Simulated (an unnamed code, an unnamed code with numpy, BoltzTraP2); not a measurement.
# Strain and the band edges of ZnO (zincite), part 2 of 2

What does a small strain do to the gap and valleys of ZnO (zincite)?

unnamed code; DFT LDA, scalar-relativistic, plane waves, PAW.

So far. Step 5 (Strained cell: uniform, -0.5 %): The pressure is -5.08 GPa.

## (8) Strained cell: along z, +0.5 %

A stretch along z gives the potentials and stresses for that axis.

The cell differs from the one that the last finished run ended in (a 3.233 → 3.249 Å, c 5.206 → 5.232 Å; other edges change by under 0.2 %).

The input, input.yaml:

```yaml
crystal:
  lattice:
    - [3.2493078425, 0.0, 0.0]
    - [-1.6246539213, 2.8139831364, 0.0]
    - [0.0, 0.0, 5.231737545]
  atoms:
    - { symbol: Zn, position: [0.3333333333, 0.6666666667, 0.4991668338] }
    - { symbol: Zn, position: [0.6666666667, 0.3333333333, -0.0008331662] }
    - { symbol: O, position: [0.6666666667, 0.3333333333, 0.3798431662] }
    - { symbol: O, position: [0.3333333333, 0.6666666667, 0.8798431662] }
kpoints:
  mp_grid: { grid: [9, 9, 4] }
hamiltonian:
  xc: lda
scf:
  occupations: { method: gaussian, width: 0.01 }
  n_extra_bands: 8
output:
  forces: true
  stress: true
  eigenvalues: true
  eigenstates: { kpoints: [[0.0, 0.0, 0.0], [0.0, 0.0, 0.0]] }
  write_potential: true
  volumetric_format: npy
relax:
  adjacent_minimum: "off"
  f_tol: 0.002
  max_steps: 30
```

Command:

```
$ dft run input.yaml --threads 4 --pin off --max-ram 9216MiB --backend cpu --events-out ev --progress --plain --runs-dir out
```

Numbers of over 12 decimals in the logs are rounded to 6 here.

What it wrote:

```text
[...]
Crystal: 4 atoms, lattice volume = 47.836 Å³
Basis set: ecut = 420 eV, 941 PW (Γ)
Bands: 26, of which v1, the nominal top of the filled ones, is band 18 counted from 1 (17 counted from 0)
Symmetry: 12 space group operations
[...]
k-points: 36 of 324 (time reversal used)
[...]
--- Relaxed structure (4 steps of the walk, 4 accepted, 0 SCFs on fresh bases) ---
  F+E_penalty+E_count = -7603.87559377 eV   max|allowed force component| = 3.324e-4 eV/Å
  atoms:
    - { symbol: Zn, position: [0.333333, 0.666667, 0.499758] }
    - { symbol: Zn, position: [0.666667, 0.333333, -0.000242164] }
    - { symbol: O, position: [0.666667, 0.333333, 0.379252] }
    - { symbol: O, position: [0.333333, 0.666667, 0.879252] }
[key lines of the parts left out:]
SCF converged after 3 iterations
Free energy (F): -7603.875594 eV
Fermi energy:    7.058475 eV
P = ⅓ Tr σ = -7.7169 GPa (-77.169 kbar)
```

Wall time 3.6 s (4 threads of Arm Neoverse V2, shared host); peak memory 0.38 GiB; 13 s of CPU time.

From the run's Fermi level; bands 1 to 18 are filled. Levels at the listed points:

```tsv
k1	k2	k3	band 16 (eV)	band 17 (eV)	band 18 (eV)	band 19 (eV)	band 20 (eV)	band 21 (eV)
0	0	0	-0.4459	-0.3602	-0.3602	0.3601	4.712	7.691
0	0	0	-0.4459	-0.3602	-0.3602	0.3601	4.712	7.691
```

## (9) Strained cell: along z, -0.5 %

The same strain reversed: the difference of the two runs gives the linear term.

The cell differs from the one that the last finished run ended in (c 5.232 → 5.180 Å).

input.yaml, as its differences from that of step 8:

```diff
@@ -4,3 +4,3 @@
     - [-1.6246539213, 2.8139831364, 0.0]
-    - [0.0, 0.0, 5.231737545]
+    - [0.0, 0.0, 5.179680455]
   atoms:
```

What it wrote:

```text
[...]
Crystal: 4 atoms, lattice volume = 47.360 Å³
Basis set: ecut = 420 eV, 941 PW (Γ)
Bands: 26, of which v1, the nominal top of the filled ones, is band 18 counted from 1 (17 counted from 0)
Symmetry: 12 space group operations
[...]
k-points: 36 of 324 (time reversal used)
[...]
--- Relaxed structure (4 steps of the walk, 4 accepted, 0 SCFs on fresh bases) ---
  F+E_penalty+E_count = -7603.89463815 eV   max|allowed force component| = 8.970e-4 eV/Å
  atoms:
    - { symbol: Zn, position: [0.333333, 0.666667, 0.498560] }
    - { symbol: Zn, position: [0.666667, 0.333333, -0.00144019] }
    - { symbol: O, position: [0.666667, 0.333333, 0.380450] }
    - { symbol: O, position: [0.333333, 0.666667, 0.880450] }
[key lines of the parts left out:]
SCF converged after 3 iterations
Free energy (F): -7603.894638 eV
Fermi energy:    7.216502 eV
P = ⅓ Tr σ = -6.4437 GPa (-64.437 kbar)
```

Wall time 3.7 s (4 threads); peak memory 0.39 GiB.

From the run's Fermi level; bands 1 to 18 are filled. Levels at the listed points:

```tsv
k1	k2	k3	band 16 (eV)	band 17 (eV)	band 18 (eV)	band 19 (eV)	band 20 (eV)	band 21 (eV)
0	0	0	-0.4576	-0.3744	-0.3744	0.3743	4.698	7.797
0	0	0	-0.4576	-0.3744	-0.3744	0.3743	4.698	7.797
```

## (10) Deformation potentials

Levels of different cells share no zero. Differences between bands need none; single edges are taken against the potential at the nuclei.

This step: DFT LDA, scalar-relativistic, plane waves, PAW (unnamed code with numpy post-processing).

Numbers from this step:

```
modulus for uniform scaling (Voigt)     : 128.9 GPa
conduction volume potential             : -4.107 eV, from the electrostatic potential at the nuclei
valence volume potential                : -2.538 eV, from the electrostatic potential at the nuclei
longitudinal constants                  : 197.4, 197.4, 207.7 GPa, along x, y and z of the run's Cartesian frame, ions relaxed
effective acoustic potentials           : 4.19, 2.6 eV, electrons and holes, as the scattering model takes them: the volume part, with a shear part where a uniaxial potential or b and d were obtained; below cubic symmetry the r.m.s. over the strain directions that were run, each counted once
bulk modulus                            : 128.9 GPa
volume deformation potential of the gap : -1.569 eV, dE_gap/dlnV
pressure coefficient of the gap         : 12.2 meV/GPa
```

Central differences at +-0.005; hydro per unit volume strain; mean over a degenerate set; potential at the nuclei: smooth potential under a Gaussian of 0.2 Å, mean over atoms; neither reference gives absolute potentials. Deformation, by row:

```tsv
strain	band	point	kx (Å⁻¹)	ky (Å⁻¹)	kz (Å⁻¹)	dE/d(strain), from the electrostatic potential at the nuclei (eV)	the same from the deepest semicore band (eV)	lowest branch less the mean (eV)	highest branch less the mean (eV)
hydro	conduction	Γ	0	0	0	-4.107	-	-	-
hydro	valence	Γ	0	0	0	-2.538	-	0	0
xx	conduction	Γ	0	0	0	-3.967	-	-	-
xx	valence	Γ	0	0	0	-3.057	-	-1.315	1.315
zz	conduction	Γ	0	0	0	-4.4	-	-	-
zz	valence	Γ	0	0	0	-1.566	-	0	0
```

One per cent more volume, by uniform scaling, moves the gap of 0.73 eV by -16 meV.

## (11) Summary of results

```json
{
 "modulus for uniform scaling (Voigt)": "128.9 GPa",
 "conduction volume potential": "-4.107 eV, from the electrostatic potential at the nuclei",
 "valence volume potential": "-2.538 eV, from the electrostatic potential at the nuclei",
 "longitudinal constants": "197.4, 197.4, 207.7 GPa, along x, y and z of the run's Cartesian frame, ions relaxed",
 "effective acoustic potentials": "4.19, 2.6 eV, electrons and holes, as the scattering model takes them: the volume part, with a shear part where a uniaxial potential or b and d were obtained; below cubic symmetry the r.m.s. over the strain directions that were run, each counted once",
 "bulk modulus": "128.9 GPa",
 "volume deformation potential of the gap": "-1.569 eV, dE_gap/dlnV",
 "pressure coefficient of the gap": "12.2 meV/GPa"
}
```

**Reading.** The gap changes by -1.57 eV per unit of uniform volume strain, and by 12 meV per GPa of hydrostatic pressure. Uniform shrinking of the cell opens the gap. Differences between bands need no reference. Shifts of a single edge depend on the reference, and the one used here is not absolute. The cell is held at the given size, where this functional leaves a pressure of -7.1 GPa; gaps, masses and elastic constants belong to that cell. Heavy hole masses rest on level differences of a few meV, which the changing plane-wave count disturbs at this cutoff; they can be off by a quarter.

Comparison with the measured values:

| quantity | measured | LDA |
| --- | --- | --- |
| band gap (least gap) (eV) | 3.38 | 0.73 (-2.65 eV) |

Measured values from pmc:10652265 (2023).

**Verdict.** The band gap is off by -2.65 eV: a clear miss. Local and semilocal functionals usually give gaps below the measured ones. Zero-point and thermal motion shift the measured gap.

[Launcher and loader lines and one remark on files are left out of these logs.]

[Logs are printed without paths, hosts, clocks, repeated set-up lines and the standing remarks that a program may print on its own settings, such as how far it seeks lower states.]

[Hosts, paths, dates, database ids (printed as entryN), source tags and the programs' standing remarks are cut or masked in the printed files.]
